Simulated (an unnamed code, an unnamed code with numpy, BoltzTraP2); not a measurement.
# Bi2Se3: deformation potentials from strained cells, part 2 of 2

Wanted: volume and shear deformation potentials of Bi2Se3, with elastic constants from the same runs.

unnamed code; DFT PBEsol, scalar-relativistic, plane waves, PAW.

So far. Step 5 (Strained cell: uniform, -0.5 %): The pressure is 0.26 GPa.

## 9. Strained cell: along z, -0.5 %

The cell differs from the one that the last finished run ended in (a 9.887 → 9.794 Å, b 9.887 → 9.794 Å, c 9.887 → 9.794 Å, α 24.2 → 24.4°, β 24.2 → 24.4°, γ 24.2 → 24.4°).

input.yaml reads:

```yaml
crystal:
  lattice:
    - [2.0714999284, 1.1959810413, 9.497606335]
    - [-2.0714999284, 1.1959810413, 9.497606335]
    - [0.0, -2.3919620826, 9.497606335]
  atoms:
    - { symbol: Bi, position: [0.4000915469, 0.4000915469, 0.4000915469] }
    - { symbol: Bi, position: [0.5999084531, 0.5999084531, 0.5999084531] }
    - { symbol: Se, position: [1.0, 0.0, 0.0] }
    - { symbol: Se, position: [0.2120380909, 0.2120380909, 0.2120380909] }
    - { symbol: Se, position: [0.7879619091, 0.7879619091, 0.7879619091] }
kpoints:
  mp_grid: { grid: [9, 9, 9] }
hamiltonian:
  xc: pbesol
scf:
  occupations: { method: gaussian, width: 0.01 }
  n_extra_bands: 7
output:
  forces: true
  stress: true
  eigenvalues: true
  eigenstates:
    kpoints:
      - [0.0, 0.0, 0.0]
      - [-0.182270847, -0.182270847, -0.48487083]
      - [-0.182270847, -0.48487083, -0.182270847]
      - [-0.48487083, -0.182270847, -0.182270847]
      - [0.0, 0.0, 0.5]
      - [0.0, 0.5, 0.0]
      - [0.5, 0.0, 0.0]
      - [0.0, 0.0, 0.0]
  write_potential: true
  volumetric_format: npy
relax:
  adjacent_minimum: "off"
  f_tol: 0.002
  max_steps: 30
```

Command:

```
$ dft run input.yaml --threads 4 --pin off --max-ram 16384MiB --backend cpu --events-out ev --progress --plain --runs-dir out
```

The job ended after 27 s (4 threads of Arm Neoverse V2, shared host; peak memory 0.74 GiB; 1.7 min of CPU time).

From the run's Fermi level; bands 1 to 39 are filled. Levels at the listed points:

```
     k1       k2       k3  band 37 (eV)  band 38 (eV)  band 39 (eV)  band 40 (eV)  band 41 (eV)  band 42 (eV)
      0        0        0        -1.286        -1.286       -0.0505        0.0505         1.265         1.265
-0.1823  -0.1823  -0.4849        -1.221        -1.069       -0.3679        0.6845          1.83         1.887
-0.1823  -0.4849  -0.1823        -1.221        -1.069       -0.3679        0.6845          1.83         1.887
-0.4849  -0.1823  -0.1823        -1.221        -1.069       -0.3679        0.6845          1.83         1.887
      0        0      0.5        -2.257        -1.301       -0.6089        0.7136         1.794         2.887
      0      0.5        0        -2.257        -1.301       -0.6089        0.7136         1.794         2.887
    0.5        0        0        -2.257        -1.301       -0.6089        0.7136         1.794         2.887
      0        0        0        -1.286        -1.286       -0.0505        0.0505         1.265         1.265
```

## 10. Deformation potentials

Levels of different cells share no zero. Differences between bands need none; single edges are taken against a deep semicore band.

This step: DFT PBEsol, scalar-relativistic, plane waves, PAW (unnamed code with numpy post-processing).

This step gave:

| Quantity | Value |
| --- | --- |
| modulus for uniform scaling (Voigt) | 34.3 GPa |
| conduction volume potential | -3.844 eV, from the deepest semicore band |
| valence volume potential | -5.81 eV, from the deepest semicore band |
| longitudinal constants | 81.5, 81.5, 29.7 GPa, along x, y and z of the run's Cartesian frame, ions relaxed |
| effective acoustic potentials | 4.14, 5.77 eV, electrons and holes, as the scattering model takes them: the volume part, with a shear part where a uniaxial potential or b and d were obtained; below cubic symmetry the r.m.s. over the strain directions that were run, each counted once |
| bulk modulus | 26.6 GPa |
| volume deformation potential of the gap | 1.966 eV, dE_gap/dlnV |
| pressure coefficient of the gap | -154.6 meV/GPa |

Central differences at +-0.005; hydro per unit volume strain; mean over a degenerate set; potential at the nuclei: smooth potential under a Gaussian of 0.2 Å, mean over atoms; neither reference gives absolute potentials. Deformation, by row:

```
strain        band             point  kx (Å⁻¹)  ky (Å⁻¹)  kz (Å⁻¹)  dE/d(strain), from the electrostatic potential at the nuclei (eV)  the same from the deepest semicore band (eV)  lowest branch less the mean (eV)  highest branch less the mean (eV)
 hydro  conduction                 Γ         0         0         0                                                                  -                                        -3.844                                 -                                  -
 hydro  conduction  (0.18,0.18,0.48)         0      0.53    -0.186                                                                  -                                        -1.404                                 -                                  -
 hydro  conduction                 L         0     0.876     -0.11                                                                  -                                        -1.195                                 -                                  -
 hydro     valence                 Γ         0         0         0                                                                  -                                         -5.81                                 -                                  -
    xx  conduction                 Γ         0         0         0                                                                  -                                        -5.856                                 -                                  -
    xx  conduction  (0.18,0.18,0.48)         0      0.53    -0.186                                                                  -                                        -5.793                                 -                                  -
    xx  conduction  (0.18,0.18,0.48)     0.459    -0.265    -0.186                                                                  -                                         0.332                                 -                                  -
    xx  conduction                 L         0     0.876     -0.11                                                                  -                                        -6.835                                 -                                  -
    xx  conduction                 L     0.758    -0.438     -0.11                                                                  -                                         0.766                                 -                                  -
    xx     valence                 Γ         0         0         0                                                                  -                                        -6.042                                 -                                  -
    zz  conduction                 Γ         0         0         0                                                                  -                                         0.024                                 -                                  -
    zz  conduction  (0.18,0.18,0.48)         0      0.53    -0.186                                                                  -                                        -0.852                                 -                                  -
    zz  conduction                 L         0     0.876     -0.11                                                                  -                                        -0.097                                 -                                  -
    zz     valence                 Γ         0         0         0                                                                  -                                         -5.48                                 -                                  -
```

One per cent more volume, by uniform scaling, moves the gap of 0.13 eV by +20 meV.

## 11. Summary of results

```
modulus for uniform scaling (Voigt)     : 34.3 GPa
conduction volume potential             : -3.844 eV, from the deepest semicore band
valence volume potential                : -5.81 eV, from the deepest semicore band
longitudinal constants                  : 81.5, 81.5, 29.7 GPa, along x, y and z of the run's Cartesian frame, ions relaxed
effective acoustic potentials           : 4.14, 5.77 eV, electrons and holes, as the scattering model takes them: the volume part, with a shear part where a uniaxial potential or b and d were obtained; below cubic symmetry the r.m.s. over the strain directions that were run, each counted once
bulk modulus                            : 26.6 GPa
volume deformation potential of the gap : 1.966 eV, dE_gap/dlnV
pressure coefficient of the gap         : -154.6 meV/GPa
```

**Reading.** The gap changes by 1.97 eV per unit of uniform volume strain, and by -155 meV per GPa of hydrostatic pressure. Uniform shrinking of the cell narrows the gap. Pressure strains the axes unevenly, the soft one most, so the pressure coefficient follows from the strain along each axis and is not the volume potential over the bulk modulus. Differences between bands need no reference. Shifts of a single edge depend on the reference, and the one used here is not absolute. Spin–orbit coupling is left out, which can shift and split bands of the heavier elements. If the crystal is layered, the relaxed spacing and all that follows from it lack the dispersion forces that bind the layers. Below cubic symmetry pressure strains the axes unequally, so the pressure coefficient is built from the potentials along the axes and differs from −a/B.

Computed beside measured:

| quantity | measured | PBEsol |
| --- | --- | --- |
| effective mass (band mass at the minimum) (m_e) | 0.19 | 0.09 (-53.2 %) |

Measured values from arxiv:1304.6768 (2013).

**Verdict.** The effective mass is off by -53.2 %.

[Launcher and loader lines and one remark on files are left out of these logs.]

[Logs are printed without paths, hosts, clocks, repeated set-up lines and the standing remarks that a program may print on its own settings, such as how far it seeks lower states.]

[Hosts, paths, dates, database ids (printed as entryN), source tags and the programs' standing remarks are cut or masked in the printed files.]
